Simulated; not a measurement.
# CsH: band edges against volume

How does the volume move the gap of CsH?

Calculated with an electronic-structure code; DFT PBEsol, scalar-relativistic, plane waves, PAW.

The database entry behind the starting cell differs from later determinations by our own check (0.1 to 0.3 % short, probably kX units), so it need not match the best structure at ambient conditions.

### Step 1. Starting point

Symmetry: Fm-3m, No. 225, cubic system. The conventional cell has a = 6.376 Å, b = 6.376 Å, c = 6.376 Å, α = 90.00°, β = 90.00°, γ = 90.00°. Cs has 6 H at 3.19 Å nearest. Nearest to H lie 6 Cs at 3.19 Å. Farther neighbours are not listed.

### Step 2. The cell as tabulated

The cell keeps its given size, so that the results do not carry the functional's error in volume. Symmetry or small forces leave the ions in place.

File input.yaml:

```yaml
crystal:
  lattice:
    - [0.0, 3.188, 3.188]
    - [3.188, 0.0, 3.188]
    - [3.188, 3.188, 0.0]
  atoms:
    - { symbol: Cs, position: [0.0, 0.0, 0.0] }
    - { symbol: H, position: [0.5, 0.5, 0.5] }
kpoints:
  mp_grid: { grid: [8, 8, 8] }
hamiltonian:
  xc: pbesol
scf:
  occupations: { method: gaussian, width: 0.02 }
output:
  forces: true
  stress: true
  eigenvalues: true
  populations: true
  write_density: true
  write_potential: true
  elf: true
  volumetric_format: npy
```

Run with:

```sh
$ dft run input.yaml --threads 4 --pin off --max-ram 8192MiB --backend cpu --events-out ev --progress --plain --runs-dir out
```

Numbers of over 12 decimals in the logs are rounded to 6 here.

The program printed:

```text
Engine: dft, aarch64-unknown-linux-gnu
Pseudopotentials: kind: paw
Pseudopotential: Cs, paw, valence charge 9, recommended cutoff 420 eV (normal), Cs.paw
Pseudopotential: H, paw, valence charge 1, recommended cutoff 420 eV (normal), H.paw
Functional definition: PBEsol
  exchange = pbesol_x
  correlation = pbesol_c
Crystal: 2 atoms, lattice volume = 64.801 Å³
Basis set: ecut = 420 eV, 1243 PW (Γ), exchange–correlation on 64×64×64 points (8 copies of the dense FFT grid, shifted against one another)
Bands: 9, of which v1, the nominal top of the filled ones, is band 5 counted from 1 (4 counted from 0)
Symmetry: 48 space group operations
Space group: Fm-3m (ITA 225), of the structure as read, at distance tolerance 4.0e-5 Å
k-points: 29 of 512
Non-local potential: Cs, projectors of the file, l = 0: 3, l = 1: 2, l = 2: 2, l = 3: 2
Non-local potential: H, projectors of the file, l = 0: 2, l = 1: 1
PAW form: soft (Blöchl's): semilocal exchange-correlation on the pseudo side does not see the compensation charge
PAW frozen core: Cs, regenerated for the run's functional, and the local potential with it (the file was generated under x = pbe(κ = 0.804, μ = 0.219515), c = pbe(β = 0.066725))
PAW one-centre angular grid: Cs, 194 points (default); XC on 64 Gauss nodes
PAW one-centre angular grid: H, 110 points (default); XC on 64 Gauss nodes
Initial density: superposition of atomic densities (neutral atoms: chi_scale 0, normalization atom), corrected by the library's trained network
Initial wavefunctions: pseudopotential atomic-orbital guess
Functional: x = pbesol(κ = 0.804, μ = 0.123457), c = pbesol(β = 0.046)
SCF iter   1: F=—  HF=-5601.797679 eV  |F-HF|=—  |Δ(HF+E_count)|=         —  Δρ=4.35e-3  dr2=1.28e-2  ethr=1.77e-3  ⟨swp⟩=6.7  Hψ=2223  notcnv=0
preconditioner: auto → none  [insulator: Δε(μ)=2.025 eV  Ē_g=11.355 eV  σ=0.020 eV  W_gap=1.00  n_scr=14 (ndim 8)  ℏωp=13.0 eV  f_vac=0.018  D(μ)=0.00/eV (n_scr^D=0)  ε∞_Penn≈2.3]
SCF iter   2: F=—  HF=-5601.793597 eV  |F-HF|=—  |Δ(HF+E_count)|=   4.08e-3  Δρ=9.04e-4  dr2=4.68e-4  ethr=1.28e-4  ⟨swp⟩=2.1  Hψ=617  notcnv=0
SCF iter   3: F=—  HF=-5601.793536 eV  |F-HF|=—  |Δ(HF+E_count)|=   6.12e-5  Δρ=2.09e-4  dr2=2.03e-5  ethr=4.68e-6  ⟨swp⟩=2.0  Hψ=289  notcnv=0
SCF iter   4: F=—  HF=-5601.793541 eV  |F-HF|=—  |Δ(HF+E_count)|=   5.47e-6  Δρ=5.02e-5  dr2=8.68e-7  ethr=2.03e-7  ⟨swp⟩=2.0  Hψ=401  notcnv=0
iter 5 did not close the SCF: its close was put off for the readings that it lacked (scf_convergence_deferred on its scf_iter line)
SCF iter   5: F=-5601.793542 eV  HF=-5601.793542 eV  |F-HF|=1.50e-8  |Δ(HF+E_count)|=   4.52e-7  Δρ=6.63e-6  dr2=2.19e-8  ethr=8.68e-9  ⟨swp⟩=2.3  Hψ=391  notcnv=0
SCF iter   6: F=-5601.793542 eV  HF=-5601.793542 eV  |F-HF|=3.39e-10  |Δ(HF+E_count)|=   9.00e-9  Δρ=6.38e-7  dr2=2.60e-10  ethr=2.19e-10  ⟨swp⟩=6.0  Hψ=1350  notcnv=0
SCF 1 converged in 6 iterations: F = -5601.793542 eV  dr2 = 2.60e-10
  greatest PAW one-centre occupation: 0.927 electrons in one spin orbital (limit 2), on the Cs atom at site 0 (counted from 0), in its partial waves of l = 0
SCF converged after 6 iterations
Free energy (F): -5601.793542 eV
Harris-Foulkes:  -5601.793542 eV  (|F-HF|=3.39e-10)
Internal energy: -5601.793542 eV  (E = F + TS)
E sigma→0 (E₀):  -5601.793542 eV
Fermi energy:    4.305766 eV
--- Per-component energies (eV) ---
  E_band       = -61.114560
  E_kinetic    = 154.915695
  E_local      = -265.801689  (includes V_loc(G=0)·N_el)
  E_nonlocal   = 32.392286
  E_hartree    = 88.541020
  E_xc         = -181.415676
  E_vxc        = -137.489881  (∫ρ·V_xc dr)
  E_paw        = -4983.883561  (= ΣΔE_a)
  E_vpaw       = -22.212139  (= ΣTr[D̂ρ^β])
  E_aug_tail   = -0.001048  (compensation charges beyond the density's cutoff)
  E_ewald      = -446.684729
  E_core_change = 0.144160  (= ΣΔE_core)
  E_smearing   = -0.000000  (= −TS)
  E_closure    = -0.000000  (closes the sum)
  Σ components = -5601.793542   (vs F -5601.793542, Δ=0.00e0)
--- Forces (eV/Å), atoms counted from 1 ---
  atom   1  Cs    -0.00000000     0.00000000     0.00000000
  atom   2  H      0.00000000    -0.00000000     0.00000000
  max |Σ_I F_I| component: 1.15e-30 eV/Å
--- Stress (GPa, compression-positive) ---
       -0.523244       0.000000       0.000000
        0.000000      -0.523244       0.000000
       -0.000000       0.000000      -0.523244
  P = ⅓ Tr σ = -0.5232 GPa (-5.232 kbar)
--- Band table (eV; the first three rows and the last of 29) ---
  k-point 0: bands = ["-18.2119", "-4.6491", "-4.6491", "-4.6491", "1.4556", "8.3716", "8.3716", "8.3716", "9.0462"]
  k-point 1: bands = ["-18.2006", "-4.7920", "-4.6632", "-4.6632", "1.6986", "7.8454", "8.4799", "8.4799", "8.8459"]
  k-point 2: bands = ["-18.1731", "-5.1065", "-4.6968", "-4.6968", "2.2830", "6.7462", "8.3918", "8.3918", "8.9993"]
  k-point 28: bands = ["-18.1085", "-5.1574", "-5.1574", "-4.9687", "2.4959", "7.3155", "7.3155", "8.3094", "11.5372"]
--- Löwdin populations: 2 sites ---
  site symbol       q [e]
     0     Cs      8.3250
     1      H      1.5931
  spilling = 0.008194 (of n_electrons = 10.000000)
```

Run time: 0.54 s. Hardware: 4 threads of Arm Neoverse V2, shared host; peak memory 0.32 GiB; 1.5 s of CPU time.

The column dr2 measures how far the density is from self-consistency, as an energy; F and HF (Harris–Foulkes) agree once it is small.

Numbers from this step:

| Property | Result |
| --- | --- |
| free energy | -5601.7935 eV |
| pressure | -0.5232 GPa |
| energy per atom | -2800.8968 eV |
| volume per atom | 32.40 Å³ |
| VBM k | 0, 0, -0.5 |
| CBM k | 0, 0, -0.5 |
| gap on the ground-state mesh | 2.146 eV |
| direct gap on the ground-state mesh | 2.146 eV |

ELF in the ac plane of the conventional cell at fractional y = 0.000, with atoms of Cs and H within 0.2 Å of it. It is the smooth field of the valence electrons, not physical close to the nuclei.

Ten even steps from '0' (0.01) to '9' (1.00), each cell a mean:
```
158721799999315872
688621699998204887
887400367764102688
553100011110000245
110000022321000001
332001467775200123
987203788888510489
998315885468721699
999315861048731799
999315872158721799
998204887688621699
764102688887400367
110000245553100011
321000001110000022
775200123332001467
888510489987203788
468721699998315885
048731799999315861
```
Columns run along a (6.4 Å), rows up along c (6.4 Å), edges of the conventional cell, whose origin can differ from the input's. Atoms in or near the plane, at fractional coordinates: Cs at (0.00, 0.00), Cs at (0.50, 0.50), H at (0.50, 0.00), H at (0.00, 0.50).

Electrostatic potential energy in the ac plane of the conventional cell at fractional y = 0.000, with atoms of Cs and H within 0.2 Å of it. With pseudopotentials it is smooth inside the atoms' cores, unlike the true potential.

Ten even steps from '0' (-22 eV) to '9' (8 eV), each cell a mean:
```
100589994179997201
002789999999998400
236899999999998742
778899999999999887
999999988888999999
999998875567899999
999998620014789999
699997300001689997
069997201100589991
179997201100589994
999998400002789999
999998742236899999
999999887778899999
888999999999999988
567899999999998875
014789999999998620
001689997699997300
100589991069997201
```
Columns run along a (6.4 Å; values clipped at the 3rd and 97th percentile), rows up along c (6.4 Å), edges of the conventional cell, whose origin can differ from the input's. Atoms in or near the plane, at fractional coordinates: Cs at (0.00, 0.00), Cs at (0.50, 0.50), H at (0.50, 0.00), H at (0.00, 0.50).

Valence density in the ac plane of the conventional cell at fractional y = 0.000, with atoms of Cs and H within 0.2 Å of it. It is the smooth field of the valence electrons, not physical close to the nuclei.

Values in e/Å³, 10 rows by 16 columns, each cell a mean:
```
0.7 1.0 0.7 0.2 0.1 0.1 0.2 0.5 0.6 0.3 0.1 0.1 0.1 0.5 1.0 0.8
0.6 0.5 0.2 0.1 0.0 0.0 0.1 0.1 0.1 0.1 0.0 0.0 0.0 0.1 0.4 0.6
0.1 0.1 0.0 0.0 0.0 0.0 0.1 0.1 0.2 0.1 0.1 0.0 0.0 0.0 0.1 0.1
0.2 0.1 0.1 0.0 0.1 0.2 0.5 0.8 0.9 0.7 0.3 0.1 0.0 0.0 0.1 0.1
0.9 0.4 0.1 0.1 0.1 0.5 1.0 0.7 0.4 1.0 0.8 0.2 0.1 0.1 0.2 0.6
0.6 0.3 0.1 0.1 0.1 0.5 1.0 0.8 0.7 1.0 0.7 0.2 0.1 0.1 0.2 0.5
0.1 0.1 0.0 0.0 0.0 0.1 0.4 0.6 0.6 0.5 0.2 0.1 0.0 0.0 0.1 0.1
0.2 0.1 0.1 0.0 0.0 0.0 0.1 0.1 0.1 0.1 0.0 0.0 0.0 0.0 0.1 0.1
0.9 0.7 0.3 0.1 0.0 0.0 0.1 0.1 0.2 0.1 0.1 0.0 0.1 0.2 0.5 0.8
0.4 1.0 0.8 0.2 0.1 0.1 0.2 0.6 0.9 0.4 0.1 0.1 0.1 0.5 1.0 0.7
```
Columns run along a (6.4 Å), rows up along c (6.4 Å), edges of the conventional cell, whose origin can differ from the input's. Atoms in or near the plane, at fractional coordinates: Cs at (0.00, 0.00), Cs at (0.50, 0.50), H at (0.50, 0.00), H at (0.00, 0.50).

### Step 3. Another volume, V/V0 1.06

The next volume of the series.

The cell differs from the one that the last finished run ended in (a 4.509 → 4.597 Å, b 4.509 → 4.597 Å, c 4.509 → 4.597 Å).

input.yaml, the sections that differ from step 2:

```yaml
crystal:
  lattice:
    - [0.0, 3.2505256779, 3.2505256779]
    - [3.2505256779, 0.0, 3.2505256779]
    - [3.2505256779, 3.2505256779, 0.0]
  atoms:
    - { symbol: Cs, position: [0.0, 0.0, 0.0] }
    - { symbol: H, position: [0.5, 0.5, 0.5] }
output:
  forces: true
  stress: true
  eigenvalues: true
# kpoints, hamiltonian, scf: as in step 2
```

The program printed:

```text
[...]
Crystal: 2 atoms, lattice volume = 68.690 Å³
Basis set: ecut = 420 eV, 1363 PW (Γ), exchange–correlation on 64×64×64 points (8 copies of the dense FFT grid, shifted against one another)
Bands: 9, of which v1, the nominal top of the filled ones, is band 5 counted from 1 (4 counted from 0)
Symmetry: 48 space group operations
[...]
k-points: 29 of 512
[...]
SCF iter   1: F=—  HF=-5601.780451 eV  |F-HF|=—  |Δ(HF+E_count)|=         —  Δρ=4.43e-3  dr2=1.50e-2  ethr=1.77e-3  ⟨swp⟩=6.5  Hψ=2247  notcnv=0
[...]
SCF iter   6: F=-5601.775512 eV  HF=-5601.775512 eV  |F-HF|=3.11e-10  |Δ(HF+E_count)|=   9.24e-9  Δρ=7.53e-7  dr2=3.17e-10  ethr=2.39e-10  ⟨swp⟩=2.4  Hψ=919  notcnv=0
SCF 1 converged in 6 iterations: F = -5601.775512 eV  dr2 = 3.17e-10
[...]
SCF converged after 6 iterations
Free energy (F): -5601.775512 eV
[...]
Internal energy: -5601.775512 eV  (E = F + TS)
E sigma→0 (E₀):  -5601.775512 eV
Fermi energy:    3.900272 eV
[...]
--- Stress (GPa, compression-positive) ---
       -0.941601      -0.000000       0.000000
        0.000000      -0.941601       0.000000
        0.000000       0.000000      -0.941601
  P = ⅓ Tr σ = -0.9416 GPa (-9.416 kbar)
--- Band table (eV; the first three rows and the last of 29) ---
[...]
```

The job ended after 0.48 s (4 threads; peak memory 0.32 GiB).

Numbers from this step:

```
free energy                         : -5601.7755 eV
pressure                            : -0.9416 GPa
energy per atom                     : -2800.8878 eV
volume per atom                     : 34.34 Å³
gap on the ground-state mesh        : 2.214 eV
direct gap on the ground-state mesh : 2.214 eV
```

For the gap on the ground-state mesh, step 2 gave 2.15 eV; this run, with V/V0 1.06, gives 2.21 eV.

### Step 4. Bands over the whole zone, band mesh 12×12×12, V/V0 1.06

A mesh of 12×12×12 points at fixed density shows where the extrema lie and feeds the interpolation.

input.yaml, the sections that differ from step 3:

```yaml
kpoints:
  mp_grid: { grid: [8, 8, 8] }
  band_path:
    path:
      - [[0.0, 0.0, 0.0], [0.5, 0.0, 0.5], [0.625, 0.25, 0.625]]
      - [[0.375, 0.375, 0.75], [0.0, 0.0, 0.0], [0.5, 0.5, 0.5], [0.5, 0.25, 0.75], [0.5, 0.0, 0.5]]
    npoints: 8
scf:
  occupations: { method: gaussian, width: 0.01 }
  n_extra_bands: 8
output:
  eigenvalues: true
  boltztrap: { nscf_kmesh: [12, 12, 12] }
checkpoint:
  read: start.run
  write: ck
  compress: false
  write_wavefunctions: false
  write_every: 100000
# crystal, hamiltonian: as in step 3
```

The program printed:

```text
Warning: checkpoint.read: basis.xc_grid differs: saved 2, current 1 (points along each axis for each point of the dense box; where the key is left out runs that use forces, runs that use the stress, dielectric runs by a finite field, finite-displacement phonons, runs of phonons.displacement_patterns under a GGA or a meta-GGA, phonons by method: dfpt, dielectric runs by the response, runs on support functions, runs on [...]
[...]
Crystal: 2 atoms, lattice volume = 68.690 Å³
Basis set: ecut = 420 eV, 1363 PW (Γ)
Bands: 13, of which v1, the nominal top of the filled ones, is band 5 counted from 1 (4 counted from 0)
Symmetry: 48 space group operations
[...]
k-points: 29 of 512
[...]
iter 1 solved again at ethr=7.10e-7 eV; its pass at ethr=3.10e-3 eV (dr2=7.10e-5 eV) is discarded
SCF iter   1: F=—  HF=-5601.775512 eV  |F-HF|=—  |Δ(HF+E_count)|=         —  Δρ=1.04e-6  dr2=5.39e-10  ethr=7.10e-7  ⟨swp⟩=3.3  Hψ=4113  notcnv=0
eigensolver tolerance schedule: the retry pair's looser diagonalisation over-reported the residual by 131753.23 of it (diagonalisation noise at an unbounded share of the residual, at the tolerance the schedule requests for it); recorded, not acted on — ethr = c·dr2/N_el stays at c = 1.0e-1
[...]
SCF iter   2: F=-5601.775512 eV  HF=-5601.775512 eV  |F-HF|=5.73e-11  |Δ(HF+E_count)|=   3.09e-8  Δρ=3.87e-7  dr2=1.79e-10  ethr=5.39e-12  ⟨swp⟩=5.0  Hψ=1569  notcnv=0
SCF 1 converged in 2 iterations: F = -5601.775512 eV  dr2 = 1.79e-10
[...]
NSCF: frozen V_eff on 50 k-points
[...]
SCF converged after 2 iterations
Free energy (F): -5601.775512 eV
[...]
Internal energy: -5601.775512 eV  (E = F + TS)
E sigma→0 (E₀):  -5601.775512 eV
Fermi energy:    3.900273 eV
[...]
--- Band table (eV; the first three rows and the last of 29) ---
  k-point 0: bands = [... 1 lower, -5.1336, -5.1336, -5.1336, 1.1387, 7.9319, 7.9319, 7.9319, 8.4030, ... 4 higher]
  k-point 1: bands = [... 1 lower, -5.2519, -5.1455, -5.1455, 1.3595, 7.4042, 8.0333, 8.0333, 8.2619, ... 4 higher]
  k-point 2: bands = [... 1 lower, -5.5158, -5.1742, -5.1742, 1.8997, 6.3253, 7.9485, 7.9485, 8.4496, ... 4 higher]
  k-point 28: bands = [... 1 lower, -5.5630, -5.5630, -5.4011, 2.1597, 6.8561, 6.8561, 7.8229, 10.8544, ... 4 higher]
```

It took 1.1 s on 4 threads; peak memory 0.31 GiB; 3.7 s of CPU time.

The electronic bands at the labelled points (eV, zero at the Fermi level of the run; v1 is the highest filled band, c1 the lowest empty one):

| point | v1 | c1 | c2 | c3 | c4 |
| --- | --- | --- | --- | --- | --- |
| Γ | -2.76 | 4.03 | 4.03 | 4.03 | 4.50 |
| halfway | -2.04 | 2.77 | 3.04 | 4.78 | 4.78 |
| X | -2.13 | 2.06 | 4.18 | 6.59 | 6.71 |
| halfway | -2.02 | 2.17 | 3.96 | 5.71 | 5.79 |
| U | -1.77 | 2.28 | 3.52 | 4.97 | 5.35 |
| jump to K | -1.77 | 2.28 | 3.52 | 4.97 | 5.35 |
| halfway | -1.79 | 2.44 | 3.00 | 4.28 | 4.80 |
| Γ | -2.76 | 4.03 | 4.03 | 4.03 | 4.50 |
| halfway | -2.00 | 2.42 | 4.05 | 4.05 | 4.55 |
| L | -1.11 | 1.11 | 3.59 | 3.59 | 5.79 |
| halfway | -1.44 | 1.85 | 3.27 | 4.15 | 6.07 |
| W | -1.74 | 2.96 | 2.96 | 3.92 | 6.95 |
| halfway | -1.95 | 2.31 | 3.75 | 4.77 | 6.85 |
| X | -2.13 | 2.06 | 4.18 | 6.59 | 6.71 |

The electronic bands as a text plot (rows in eV, shown from -2.8 to 5.3 only):

```
    5.1 |       ++       ++   ++ ++++      +   +              +
    4.8 |     ++                +  ++        ++              +
    4.4 |++  +             +    +++  ++++++++          +
    4.1 |++++      +++++    ++++   ++++++++++         + ++ ++  ++
    3.8 | +++           ++           +  +    ++++ ++++    +  ++
    3.4 |  +++    +       +        ++    ++      ++++++     +
    3.1 |    +++++         +++  +++        +           +++++
    2.8 |     ++              ++                         + +
    2.4 |       ++       ++     +           +           +   ++
    2.1 |         +++++++  +++++                       +      +++
    1.8 |                                    ++       +
    1.4 |                                      +    ++
    1.1 |                                       ++++
    0.8 |
    0.4 |
    0.1 |
   -0.2 |
   -0.6 |
   -0.9 |
   -1.3 |                                      *******
   -1.6 |                  *****             **       *****
   -1.9 |     *****    ****     *           *              *****
   -2.3 |    *     ****          **        *                    *
   -2.6 |****                      ********
         Γ           X  U|K            Γ         L        W     X
```

On this path the gap is direct, 2.21 eV, with the valence top at L and the conduction bottom at L.

### Step 5. Effective masses, V/V0 1.06

Central differences along 13 directions give the curvature at each extremum. Two step lengths are used, which the caption names.

input.yaml, the sections that differ from step 4:

```yaml
kpoints:
  mp_grid: { grid: [8, 8, 8] }
output:
  eigenvalues: true
  eigenstates:
    kpoints:
      - [0.0, 0.0, -0.5]
      - [0.0, 0.004138698, -0.495861302]
      - [0.004138698, 0.0, -0.495861302]
      - [0.004138698, 0.004138698, -0.5]
      - [0.002926501, 0.002926501, -0.494146997]
      - [-0.002926501, 0.002926501, -0.5]
      - [0.002926501, 0.005853003, -0.497073499]
      - [-0.002926501, 0.0, -0.497073499]
      [... 151 more points cut here ...]
# crystal, hamiltonian, scf, checkpoint: as in step 4
```

The program printed:

```text
[...]
Crystal: 2 atoms, lattice volume = 68.690 Å³
Basis set: ecut = 420 eV, 1363 PW (Γ)
Bands: 13, of which v1, the nominal top of the filled ones, is band 5 counted from 1 (4 counted from 0)
Symmetry: 48 space group operations
[...]
k-points: 29 of 512
[...]
SCF iter   2: F=-5601.775512 eV  HF=-5601.775512 eV  |F-HF|=5.73e-11  |Δ(HF+E_count)|=   3.09e-8  Δρ=3.87e-7  dr2=1.79e-10  ethr=5.39e-12  ⟨swp⟩=5.0  Hψ=1569  notcnv=0
SCF 1 converged in 2 iterations: F = -5601.775512 eV  dr2 = 1.79e-10
[...]
SCF converged after 2 iterations
Free energy (F): -5601.775512 eV
[...]
Internal energy: -5601.775512 eV  (E = F + TS)
E sigma→0 (E₀):  -5601.775512 eV
Fermi energy:    3.900273 eV
[...]
--- Band table (eV; the first three rows and the last of 29) ---
  k-point 0: bands = [... 1 lower, -5.1336, -5.1336, -5.1336, 1.1387, 7.9319, 7.9319, 7.9319, 8.4030, ... 4 higher]
  k-point 1: bands = [... 1 lower, -5.2519, -5.1455, -5.1455, 1.3595, 7.4042, 8.0333, 8.0333, 8.2619, ... 4 higher]
  k-point 2: bands = [... 1 lower, -5.5158, -5.1742, -5.1742, 1.8997, 6.3253, 7.9485, 7.9485, 8.4496, ... 4 higher]
  k-point 28: bands = [... 1 lower, -5.5630, -5.5630, -5.4011, 2.1597, 6.8561, 6.8561, 7.8229, 10.8544, ... 4 higher]
```

Run time: 1.4 s. Hardware: 4 threads; peak memory 0.33 GiB; 4.7 s of CPU time.

Numbers from this step:

* gap: 2.214 eV
* least direct gap at the extrema: 2.214 eV

Principal masses from central differences at 0.008 and 0.03 1/Å; none where several bands meet, where no mass tensor could be fitted or where the gap at the point is too small for a parabola. Band extrema:

| band | point | k1 | k2 | k3 | valleys in the zone | degeneracy | E - E_VBM (eV) | direct gap there (eV) | m1 (m_e) | m2 (m_e) | m3 (m_e) | DOS mass of one valley (m_e) | conductivity mass (m_e) | non-parabolicity (1/eV) |
| --- | --- | --- | --- | --- | --- | --- | --- | --- | --- | --- | --- | --- | --- | --- |
| conduction | L | 0 | 0 | -0.5 | 4 | 1 | 2.214 | 2.214 | 0.372 | 0.524 | 0.524 | 0.467 | 0.461 | - |
| conduction | X | 0 | -0.5 | -0.5 | 3 | 1 | 3.166 | 4.187 | 0.882 | 0.882 | 1.2 | 0.978 | 0.968 | - |
| valence | L | 0 | 0 | -0.5 | 4 | 1 | 0 | 2.214 | 0.482 | 0.997 | 0.997 | 0.783 | 0.735 | - |

Cartesian directions of the cell. Directional masses, by row:

| band | point | branch from the edge | offset from the edge (eV) | m along 100 (m_e) | m along 010 (m_e) | m along 001 (m_e) | m along 110 (m_e) | m along 101 (m_e) | m along 011 (m_e) | m along 111 (m_e) |
| --- | --- | --- | --- | --- | --- | --- | --- | --- | --- | --- |
| conduction | L | 1 | 0 | 0.461 | 0.461 | 0.461 | 0.412 | 0.524 | 0.524 | 0.501 |
| conduction | X | 1 | 0 | 1.2 | 0.88 | 0.88 | 1.02 | 1.02 | 0.883 | 0.969 |
| valence | L | 1 | 0 | 0.738 | 0.738 | 0.738 | 0.582 | 0.996 | 0.996 | 0.89 |

Band alignment, in eV, zero at the valence-band maximum:

|  | energy (eV) |
| --- | --- |
| conduction L | 2.21 |
| conduction X | 3.17 |
| valence L | 0.00 |

At V/V0 = 1.06 the gap is 2.21 eV, from L to L.

(Continued in part 2 of 3.)

[Launcher and loader lines and one remark on files are left out of these logs.]

[Logs are printed without paths, hosts, clocks, repeated set-up lines and the standing remarks that a program may print on its own settings, such as how far it seeks lower states.]

[Hosts, paths, dates, database ids (printed as entryN), source tags and the programs' standing remarks are cut or masked in the printed files.]
